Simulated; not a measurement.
# ZrB2 (P6/mmm): from the cell to its phonons, part 2 of 2

Task: relax ZrB2 (P6/mmm), then find its harmonic phonons.

DFT PBEsol, scalar-relativistic, plane waves, PAW.

So far. Step 3 (Tight relaxation): The forces vanish by symmetry and the pressure is 0.001 GPa, within the tolerances set. The cell now holds 10.08 Å³/atom. The relaxed cell has a = 3.155, c = 3.506 Å (conventional setting).

**4. Modes at Γ**

The zone centre comes first: it holds the modes that light can see, as far as symmetry allows. No field response is asked, since the mesh shows no gap.

input.yaml reads:

```yaml
crystal:
  lattice:
    - [3.1553566107, 0.0, 0.0]
    - [-1.5776783053, 2.7326189829, 0.0]
    - [0.0, 0.0, 3.5055021045]
  atoms:
    - { symbol: Zr, position: [0.0, 0.0, 0.0] }
    - { symbol: B, position: [0.3333333333, 0.6666666667, 0.5] }
    - { symbol: B, position: [0.6666666667, 0.3333333333, 0.5] }
kpoints:
  mp_grid: { grid: [18, 18, 14] }
hamiltonian:
  xc: pbesol
scf:
  occupations: { method: methfessel_paxton, width: 0.2 }
output:
  eigenvalues: true
phonons:
  method: dfpt
```

The run is started by

```bash
dft run input.yaml --threads 8 --pin off --max-ram 14336MiB --backend cpu --events-out ev --progress --plain --runs-dir out
```

Numbers of over 12 decimals in the logs are rounded to 6 here.

What it wrote:

```text
zone centre: on kpoints.mp_grid the ground state, and the responses unless they are solved on pairs of k-points, stand on 728 of the mesh's 4536 k-points, reduced under 4 symmetry operations, with k and −k counted as one. Each operation leaves every solved displacement unchanged or reverses it
[...]
Crystal: 3 atoms, lattice volume = 30.226 Å³
Basis set: ecut = 420 eV, 563 PW (Γ), exchange–correlation on 48×48×48 points (8 copies of the dense FFT grid, shifted against one another)
Bands: 13, of which v1, the nominal top of the filled ones, is band 9 counted from 1 (8 counted from 0)
Symmetry: 24 space group operations
k-points: 728 of 4536 (irreducible under 4 space group operations, time reversal used)
[...]
SCF iter   1: F=—  HF=-4437.223388 eV  |F-HF|=—  |Δ(HF+E_count)|=         —  Δρ=4.99e-3  dr2=1.21e-2  ethr=1.77e-3  ⟨swp⟩=4.9  Hψ=45617  notcnv=0
[...]
SCF iter   8: F=-4437.219689 eV  HF=-4437.219689 eV  |F-HF|=1.82e-12  |Δ(HF+E_count)|=  1.82e-12  S|Δr|=    0.00e0  Δρ=5.35e-8  dr2=2.50e-13  ethr=1.00e-12  ⟨swp⟩=5.1  Hψ=36529  notcnv=0
SCF 1 converged in 8 iterations: F = -4437.219689 eV  dr2 = 2.50e-13
[...]
DFPT response loops at Γ: preconditioner auto → Kerker (q_TF=auto, 2.502 Å⁻¹) (partly filled bands, converged f_vac=0.000); β = 1.00, the filter's whole step (`scf.mixing.beta` (0.50) is not read by the response loops under this deck's `scf.mixing.preconditioner`; to damp them name `kerker` or `kerker_dos`, under which they read `scf.mixing.beta`, and type it under 1.00, their step now; both keys bind the ground state too); Broyden in place of MSR1
SCF converged after 8 iterations
[...]
Free energy (F): -4437.219689 eV
[...]
Internal energy: -4437.219246 eV  (E = F + TS)
E sigma→0 (E₀):  -4437.219578 eV
Entropy (-TS):   -0.000443 eV (-0.148 meV/atom)
Fermi energy:    16.029403 eV
[...]
--- Band table (eV; the first three rows and the last of 728) ---
  k-point 0: bands = [... 5 lower, 13.2951, 13.2951, 13.3236, 13.6875, 19.4398, 19.4398, 20.2798, 20.2798]
  k-point 1: bands = [... 5 lower, 12.7275, 13.3443, 13.3443, 14.2590, 18.9845, 18.9845, 20.1134, 20.1134]
  k-point 2: bands = [... 5 lower, 11.9548, 13.4908, 13.4908, 14.9721, 18.2391, 18.2391, 19.6607, 19.6607]
  k-point 727: bands = [... 5 lower, 8.6462, 11.2361, 12.6397, 13.3045, 19.6952, 21.0825, 21.3525, 22.3658]
--- Phonons (Γ-DFPT): 4 representative perturbations + reference, on 728 of 4536 k-points (Σ response iterations 12) ---
  k mesh reduced under 4 symmetry operations, with k and −k counted as one. Each operation leaves every solved displacement unchanged or reverses it
  ASR residual: 4.118e-5 → 0.000e0 eV/Å²; symmetrization residual: 5.859e-7 eV/Å²
  ASR residual per site (eV/Å²): 4.12e-5 3.50e-6 3.50e-6
  Γ frequencies (cm⁻¹): 0.00 0.00 0.00 461.39 461.39 481.45 559.93 783.61 783.61
  non-analytic LO–TO correction: not included (Born effective charges unavailable; polar crystals: no LO–TO splitting at Γ)
```

The job ended after 15 s (8 threads of Arm Neoverse V2, shared host; peak memory 1.2 GiB).

Numbers from this step:

```
sum-rule residual before enforcement                    : 4.12e-5 eV/Å²
point group                                             : 6/mmm
highest optical mode at the zone centre (no LO-TO term) : 783.6 cm⁻¹
lowest optical zone-centre mode                         : 461.4 cm⁻¹
```

Patterns of degenerate modes are one choice out of their space. Modes at Γ, with each element's share of the kinetic energy:

| mode | frequency (cm⁻¹) | symmetry | Zr % | B % |
| --- | --- | --- | --- | --- |
| 1 | 0.0 | acoustic | 81 | 19 |
| 2 | 0.0 | acoustic | 81 | 19 |
| 3 | 0.0 | acoustic | 81 | 19 |
| 4 | 461.4 | E1u | 19 | 81 |
| 5 | 461.4 | E1u | 19 | 81 |
| 6 | 481.4 | A2u | 19 | 81 |
| 7 | 559.9 | B1g | 0 | 100 |
| 8 | 783.6 | E2g | 0 | 100 |
| 9 | 783.6 | E2g | 0 | 100 |

Displacements in mode 5 (461.4 cm⁻¹), the largest set to 1:
```
Zr1  0.00 -0.24  0.00
B2   0.00  1.00  0.00
B3   0.00  1.00  0.00
```

Displacements in mode 8 (783.6 cm⁻¹), the largest set to 1:
```
Zr1  0.00  0.00  0.00
B2  -0.01  1.00  0.00
B3   0.01 -1.00  0.00
```

Before it was imposed, the acoustic sum rule was missed by 4.1e-5 eV/Å². Small misses are needed for a sound result but don't prove that mesh and cutoff are converged. The lowest optical mode is real, 461 cm⁻¹.

**5. The dispersion**

Stability and thermal properties need the whole zone. Linear response on a 3×3×2 q mesh gives force constants as far as a supercell of that size would.

Edit input.yaml of step 4 so:

```diff
@@ -19 +19,9 @@
   method: dfpt
+  qmesh: [3, 3, 2]
+  temperatures: { t_max: 1000, t_step: 50 }
+  qpath:
+    path:
+      - [[0.0, 0.0, 0.0], [0.5, 0.0, 0.0], [0.33333333, 0.33333333, 0.0], [0.0, 0.0, 0.0], [0.0, 0.0, 0.5], [0.5, 0.0, 0.5], [0.33333333, 0.33333333, 0.5], [0.0, 0.0, 0.5]]
+      - [[0.5, 0.0, 0.5], [0.5, 0.0, 0.0]]
+      - [[0.33333333, 0.33333333, 0.5], [0.33333333, 0.33333333, 0.0]]
+    npoints: 10
```

What it wrote:

```text
Warning: phonons: the dynamical matrix that this run interpolates holds no multipole term above the dipole-dipole one, and a site of this crystal is no centre of inversion, so its interpolated transverse optical and acoustic branches and sound speeds can stay off near Gamma, and the density of states and the thermodynamics with them. What a run solves at a wave vector of phonons.qpoints, Gamma apart, where the deck admits one, is free of this, and under fd what a larger phonons.supercell samples
[...]
Crystal: 3 atoms, lattice volume = 30.226 Å³
Basis set: ecut = 420 eV, 563 PW (Γ), exchange–correlation on 48×48×48 points (8 copies of the dense FFT grid, shifted against one another)
Bands: 13, of which v1, the nominal top of the filled ones, is band 9 counted from 1 (8 counted from 0)
Symmetry: 24 space group operations
k-points: 296 of 4536
[...]
SCF iter   1: F=—  HF=-4437.223392 eV  |F-HF|=—  |Δ(HF+E_count)|=         —  Δρ=4.99e-3  dr2=1.21e-2  ethr=1.77e-3  ⟨swp⟩=4.9  Hψ=18594  notcnv=0
[...]
SCF iter   8: F=-4437.219689 eV  HF=-4437.219689 eV  |F-HF|=9.09e-13  |Δ(HF+E_count)|=  5.46e-12  S|Δr|=    0.00e0  Δρ=5.09e-8  dr2=2.17e-13  ethr=1.00e-12  ⟨swp⟩=5.1  Hψ=14724  notcnv=0
SCF 1 converged in 8 iterations: F = -4437.219689 eV  dr2 = 2.17e-13
[...]
SCF iter   4: F=-4437.219689 eV  HF=-4437.219689 eV  |F-HF|=2.73e-12  |Δ(HF+E_count)|=  4.55e-12  S|Δr|=    0.00e0  Δρ=1.42e-7  dr2=3.57e-12  ethr=1.00e-12  ⟨swp⟩=2.1  Hψ=8072  notcnv=0
SCF 2 converged in 4 iterations: F = -4437.219689 eV  dr2 = 3.57e-12
phonons: the bands overlap, so this run is a metal and interpolates without the dipole-dipole term. If the crystal is really an insulator or semiconductor, its LO-TO splitting is missing
NSCF: frozen V_eff on 296 k-points
[...]
DFPT response loops at q = (0, 0, 0) (fractional): preconditioner auto → Kerker (q_TF=auto, 2.502 Å⁻¹) (partly filled bands, converged f_vac=0.000); β = 1.00, the filter's whole step (`scf.mixing.beta` (0.50) is not read by the response loops under this deck's `scf.mixing.preconditioner`; to damp them name `kerker` or `kerker_dos`, under which they read `scf.mixing.beta`, and type it under 1.00, their step now; both keys bind the ground state too); Broyden in place of MSR1
[...]
SCF converged after 8 iterations
[...]
Free energy (F): -4437.219689 eV
[...]
Internal energy: -4437.219246 eV  (E = F + TS)
E sigma→0 (E₀):  -4437.219578 eV
Entropy (-TS):   -0.000443 eV (-0.148 meV/atom)
Fermi energy:    16.029403 eV
[...]
--- Band table (eV; the first three rows and the last of 296) ---
  k-point 0: bands = [... 5 lower, 13.2951, 13.2951, 13.3236, 13.6875, 19.4398, 19.4398, 20.2798, 20.2798]
  k-point 1: bands = [... 5 lower, 12.7275, 13.3443, 13.3443, 14.2590, 18.9845, 18.9845, 20.1134, 20.1134]
  k-point 2: bands = [... 5 lower, 11.9548, 13.4908, 13.4908, 14.9721, 18.2391, 18.2391, 19.6607, 19.6607]
  k-point 295: bands = [... 5 lower, 7.1786, 11.0526, 13.2966, 13.2966, 20.1764, 22.1982, 22.1982, 22.7173]
--- Phonons (Γ-DFPT): 4 representative perturbations + reference (Σ response iterations 12) ---
  ASR residual: 3.621e-5 → 0.000e0 eV/Å²; symmetrization residual: 6.040e-7 eV/Å²
  ASR residual per site (eV/Å²): 3.62e-5 3.24e-6 3.24e-6
  Γ frequencies (cm⁻¹): 0.00 0.00 0.00 461.39 461.39 481.45 559.93 783.61 783.61
--- Phonons (arbitrary-q DFPT): 6 irreducible q on the 3×3×2 mesh ---
  q = [0.0000, 0.0000, 0.0000] (star 1, of the zone-centre solve; hermiticity 7.73e-8, symmetrization 2.11e-11): 0.00 0.00 0.00 461.39 461.39 481.45 559.93 783.61 783.61
  q = [0.0000, 0.0000, -0.5000] (star 1, 4 solved perturbations in 2048 linear systems a pass and spin channel, the states on 728 of 4536 k-point pairs; hermiticity 8.44e-9, symmetrization 9.43e-10): 215.72 215.72 245.68 413.66 413.66 505.62 624.85 790.26 790.26
  q = [0.0000, 0.3333, 0.0000] (star 6, 6 solved perturbations on 1368 of 4536 k-point pairs; hermiticity 7.94e-8, symmetrization 1.54e-10): 205.36 210.39 264.74 497.10 518.97 557.86 607.76 729.03 780.61
[...]
sum rule: each row above includes the acoustic sum rule's correction from the zone centre's row sums; it moved no ω² by more than (0.33 cm⁻¹)²
  mesh force constants: q→R imaginary residual 0.00e0; ASR residual 3.621e-5 → 0.000e0 eV/Å²; symmetrization residual 2.132e-14 eV/Å²
  interpolated dispersion: 93 rows × 9 modes
  density of states and harmonic sums: on the 24×24×18 q-mesh, interpolated from the force constants of a 3×3×2 supercell (no non-analytic term)
  largest difference from the sums on the solved wave vectors: F 2.78e-2 eV, S 4.22e-5 and C_V 1.43e-5 eV/K
  zero-point energy: 0.273256 eV/cell   skipped modes (ω ≤ 0): 3   left out of the sums: 3.22e-5 of the cell's modes: C_V's classical limit lies that fraction below 3 k_B per atom; for a crystal, a wire or a layer, F and S can be off by more, and a phonons.interpolated_qmesh denser along its periods is the remedy for the sampling
```

Run time: 100 s. Hardware: 8 threads; peak memory 1.7 GiB.

This step gave:

```yaml
sum_rule_residual_before_enforcement: 3.62e-5 eV/Å²
lowest_frequency_on_the_path: 0 cm⁻¹
highest_frequency_on_the_path_or_at_a_solved_wavevector: 790.3 cm⁻¹
mean_frequency: 489.8 cm⁻¹
debye_temperature_second_moment: 985 K
logarithmic_mean_frequency: 438.8 cm⁻¹
lowest_mode_on_the_q_mesh_acoustic_modes_at_gamma_apart: 205.4 cm⁻¹
zero_point_energy_per_atom: 91.09 meV
heat_capacity_at_300_k: 15.94 J/(mol atoms K)
vibrational_entropy_at_300_k: 11.86 J/(mol atoms K)
edges_of_the_widest_gap_between_branches_on_path_and_mesh: 285.5, 413.7 cm⁻¹
```

Frequencies (cm⁻¹) solved at each irreducible wavevector; negative means imaginary. Frequencies by wavevector, by row:

| q in reciprocal lattice units | star | mode 1 | mode 2 | mode 3 | mode 4 | mode 5 | mode 6 | mode 7 | mode 8 | mode 9 |
| --- | --- | --- | --- | --- | --- | --- | --- | --- | --- | --- |
| 0 0 0 | 1 | 0 | 0 | 0 | 461.4 | 461.4 | 481.4 | 559.9 | 783.6 | 783.6 |
| 0 0 -0.5 | 1 | 215.7 | 215.7 | 245.7 | 413.7 | 413.7 | 505.6 | 624.9 | 790.3 | 790.3 |
| 0 0.3333 0 | 6 | 205.4 | 210.4 | 264.7 | 497.1 | 519 | 557.9 | 607.8 | 729 | 780.6 |
| 0 0.3333 -0.5 | 6 | 230.2 | 242.7 | 243.4 | 495.2 | 538.5 | 595.4 | 609.3 | 743.8 | 762.6 |
| 0.3333 0.3333 0 | 2 | 251.2 | 267.8 | 267.8 | 545.1 | 545.1 | 631.6 | 657 | 657 | 756.7 |
| 0.3333 0.3333 -0.5 | 2 | 239 | 259.2 | 259.2 | 573.8 | 573.8 | 623.9 | 658.2 | 658.2 | 742 |

Interpolated from a 3×3×2 q mesh, rough between the solved points. The phonon branches at the labelled points (cm⁻¹):

| point | branch 1 | branch 2 | branch 3 | branch 4 | branch 5 | branch 6 | branch 7 | branch 8 | branch 9 |
| --- | --- | --- | --- | --- | --- | --- | --- | --- | --- |
| Γ | 0 | 0 | 0 | 461 | 461 | 482 | 560 | 784 | 784 |
| halfway | 172 | 173 | 233 | 481 | 506 | 546 | 560 | 749 | 789 |
| M | 231 | 241 | 286 | 519 | 536 | 551 | 705 | 706 | 737 |
| halfway | 244 | 246 | 281 | 538 | 550 | 557 | 675 | 711 | 740 |
| K | 251 | 268 | 268 | 545 | 545 | 632 | 657 | 657 | 757 |
| halfway | 192 | 194 | 248 | 498 | 512 | 559 | 564 | 750 | 779 |
| Γ | 0 | 0 | 0 | 461 | 461 | 482 | 560 | 784 | 784 |
| halfway | 143 | 143 | 175 | 441 | 441 | 493 | 593 | 787 | 787 |
| A | 216 | 216 | 246 | 414 | 414 | 506 | 625 | 790 | 790 |
| halfway | 231 | 232 | 235 | 470 | 527 | 536 | 616 | 759 | 777 |
| L | 233 | 251 | 254 | 518 | 553 | 598 | 677 | 723 | 730 |
| halfway | 236 | 254 | 257 | 556 | 558 | 591 | 671 | 700 | 736 |
| H | 239 | 259 | 259 | 574 | 574 | 624 | 658 | 658 | 742 |
| halfway | 230 | 237 | 240 | 495 | 533 | 555 | 613 | 754 | 768 |
| A | 216 | 216 | 246 | 414 | 414 | 506 | 625 | 790 | 790 |
| jump to L | 233 | 251 | 254 | 518 | 553 | 598 | 677 | 723 | 730 |
| halfway | 238 | 241 | 270 | 518 | 545 | 575 | 691 | 717 | 730 |
| M | 231 | 241 | 286 | 519 | 536 | 551 | 705 | 706 | 737 |
| jump to H | 239 | 259 | 259 | 574 | 574 | 624 | 658 | 658 | 742 |
| halfway | 245 | 263 | 263 | 560 | 560 | 628 | 658 | 658 | 749 |
| K | 251 | 268 | 268 | 545 | 545 | 632 | 657 | 657 | 757 |

The phonon branches as a text plot (rows in cm⁻¹):

```
    774 |******        *****************         *****
    741 |   ** **********             ************    ***********
    708 |     *** *                      ***   *      ******
    675 |      * *** *                  ***** *       ***
    642 |     *     **                       ***            *****
    609 |          * ***       ************ *** *******     *
    576 |*****    *     *******       *    ******      ***  **
    543 |   **************           *******   ***    ******  ***
    510 |   *****      ****     *****  ***      ************
    477 |*****           *******    ***           **
    445 |                    ***   **              **
    412 |                       ****                 *
    379 |
    346 |
    313 |
    280 |     **********                                ****  ***
    247 |   ** ******** *        ********************************
    214 |     **       * *      ***** **         *****
    181 |   **          ***    **
    148 |  *             *     *
    115 | **              *   *
     82 | *                * **
     49 |*                 * *
     16 |                   *
         Γ      M   K       Γ     A      L   H      A|L   M|H   K
```

The phonon density of states has structure finer than the step of the table below, so its rows give means over 25 cm⁻¹, whole bins alone (the curve runs from 5 to 795 cm⁻¹). Peaks (cm⁻¹: height): 235.0: 0.0620, 555.0: 0.0333, 745.0: 0.0403, 785.0: 0.0293.

Tetrahedra on a 24×24×18 mesh, mean over bins of 10 cm-1. Interpolated from a 3×3×2 q mesh, rough between the solved points. The phonon density of states by wavenumber; means over each step:

| wavenumber (cm⁻¹) | phonon density of states (1/cm⁻¹/cell) |
| --- | --- |
| 25 | 4.6e-5 |
| 50 | 2.3e-4 |
| 75 | 5.6e-4 |
| 100 | 0.00109 |
| 125 | 0.00192 |
| 150 | 0.00331 |
| 175 | 0.00589 |
| 200 | 0.0121 |
| 225 | 0.0362 |
| 250 | 0.0435 |
| 275 | 0.0147 |
| 300 | 4.3e-4 |
| 325 | 0 |
| 350 | 0 |
| 375 | 0 |
| 400 | 4.4e-5 |
| 425 | 0.00135 |
| 450 | 0.00494 |
| 475 | 0.00980 |
| 500 | 0.0177 |
| 525 | 0.0285 |
| 550 | 0.0316 |
| 575 | 0.0237 |
| 600 | 0.0183 |
| 625 | 0.00896 |
| 650 | 0.00865 |
| 675 | 0.00745 |
| 700 | 0.00535 |
| 725 | 0.0194 |
| 750 | 0.0289 |
| 775 | 0.0209 |

Phonopy on the run's constants, 21x21x17 mesh, Gaussian sigma 6.0 cm-1. Interpolated from a 3×3×2 q mesh, rough between the solved points. The partial phonon density of states by wavenumber; read off at these points; values in 1/cm⁻¹/cell:

| wavenumber (cm⁻¹) | B | Zr |
| --- | --- | --- |
| 0.0 | 9.1e-6 | 2.0e-5 |
| 25.0 | 6.7e-6 | 2.0e-5 |
| 50.0 | 4.4e-5 | 2.1e-4 |
| 75.0 | 1.3e-4 | 6.0e-4 |
| 100.0 | 2.1e-4 | 0.00108 |
| 125.0 | 2.6e-4 | 0.00158 |
| 150.0 | 4.0e-4 | 0.00286 |
| 175.0 | 5.4e-4 | 0.00527 |
| 200.0 | 7.0e-4 | 0.0106 |
| 225.0 | 8.8e-4 | 0.0339 |
| 236.5 | 8.2e-4 | 0.0551 |
| 250.0 | 4.6e-4 | 0.0436 |
| 275.0 | 1.4e-4 | 0.0148 |
| 300.0 | 0 | 3.5e-5 |
| 325.0 | 0 | 0 |
| 350.0 | 0 | 0 |
| 375.0 | 0 | 0 |
| 400.0 | 5.2e-6 | 0 |
| 425.0 | 0.00131 | 3.9e-5 |
| 450.0 | 0.00436 | 3.5e-4 |
| 475.0 | 0.00896 | 6.8e-4 |
| 500.0 | 0.0163 | 9.1e-4 |
| 525.0 | 0.0275 | 7.8e-4 |
| 550.0 | 0.0316 | 4.7e-4 |
| 556.4 | 0.0318 | 3.3e-4 |
| 575.0 | 0.0214 | 9.9e-5 |
| 600.0 | 0.0182 | 5.7e-5 |
| 625.0 | 0.00813 | 4.0e-5 |
| 650.0 | 0.00887 | 5.0e-5 |
| 656.1 | 0.00946 | 5.0e-5 |
| 675.0 | 0.00810 | 5.0e-5 |
| 700.0 | 0.00503 | 1.0e-5 |
| 725.0 | 0.0185 | 5.3e-5 |
| 745.2 | 0.0349 | 1.2e-4 |
| 750.0 | 0.0298 | 8.4e-5 |
| 775.0 | 0.0207 | 2.0e-5 |
| 782.0 | 0.0234 | 2.0e-5 |
| 800.0 | 0.00178 | 0 |

Harmonic thermodynamic functions per atom, from the density of states. Interpolated from a 3×3×2 q mesh, rough between the solved points. Thermodynamic functions, by row:

| T (K) | F_vib (meV/atom) | S (J/mol-atom/K) | C_V (J/mol-atom/K) |
| --- | --- | --- | --- |
| 0 | 91.09 | 0 | 0 |
| 50 | 91.07 | 0.165 | 0.644 |
| 100 | 90.68 | 1.558 | 3.923 |
| 200 | 86.66 | 6.429 | 10.81 |
| 300 | 77.17 | 11.86 | 15.94 |
| 400 | 62.22 | 16.91 | 19 |
| 500 | 42.34 | 21.36 | 20.82 |
| 600 | 18.13 | 25.26 | 21.94 |
| 700 | -9.87 | 28.7 | 22.67 |
| 800 | -41.23 | 31.77 | 23.17 |
| 900 | -75.6 | 34.52 | 23.52 |
| 1000 | -112.7 | 37.01 | 23.78 |

Harmonic mean-square displacement, third of the trace. Interpolated from a 3×3×2 q mesh, rough between the solved points. Mean square displacements, by row:

| T (K) | Zr1 U_eq (Å²) | B2 U_eq (Å²) | B3 U_eq (Å²) |
| --- | --- | --- | --- |
| 0 | 8.20e-4 | 0.00268 | 0.00268 |
| 100 | 9.20e-4 | 0.00273 | 0.00273 |
| 300 | 0.00179 | 0.00332 | 0.00332 |
| 600 | 0.00336 | 0.00504 | 0.00504 |

Symmetry leaves 6 wavevectors to solve. The lowest mode among them, the acoustic zeros apart, lies at q = (0, 0.333, 0) and is real, 205 cm⁻¹.

**6. Summary of results**

* space group after relaxation (within 0.01 Å): P6/mmm
* volume per atom: 10.1 Å³
* electronic character: no gap on this mesh
* highest optical mode at the zone centre (no LO-TO term): 784 cm⁻¹
* lowest optical zone-centre mode: 461 cm⁻¹
* lowest mode on the q mesh (acoustic modes at Γ apart): 205 cm⁻¹
* highest frequency on the path or at a solved wavevector: 790 cm⁻¹
* zero-point energy per atom: 91.1 meV
* heat capacity at 300 K: 15.9 J/(mol atoms K)
* vibrational entropy at 300 K: 11.9 J/(mol atoms K)
* Debye temperature (second moment): 985 K
* imaginary modes on the 3×3×2 q mesh: none

What this shows: The structure is a minimum as far as tested: no mode is imaginary at the 6 irreducible wavevectors of the 3×3×2 mesh, and the softest away from the acoustic zeros lies at 205 cm⁻¹. The optical modes at Γ span 461 to 784 cm⁻¹. The highest mode in this list at Γ, 783.6 cm⁻¹, is mostly motion of B (100 % of the kinetic energy). On the path and the mesh, the widest gap between branches runs from 286 to 414 cm⁻¹. The q mesh stands for a supercell only 7.0 Å across, so branches between the solved wavevectors are rough. With no gap, or one that is small against the smearing, the frequencies hang on the k mesh and the smearing, most of all near Kohn anomalies. These are harmonic frequencies at zero temperature: anharmonic shifts, linewidths and thermal expansion are left out.

[Logs are printed without paths, hosts, clocks, repeated set-up lines and the standing remarks that a program may print on its own settings, such as how far it seeks lower states.]

[Hosts, paths, dates, database ids (printed as entryN), source tags and the programs' standing remarks are cut or masked in the printed files.]
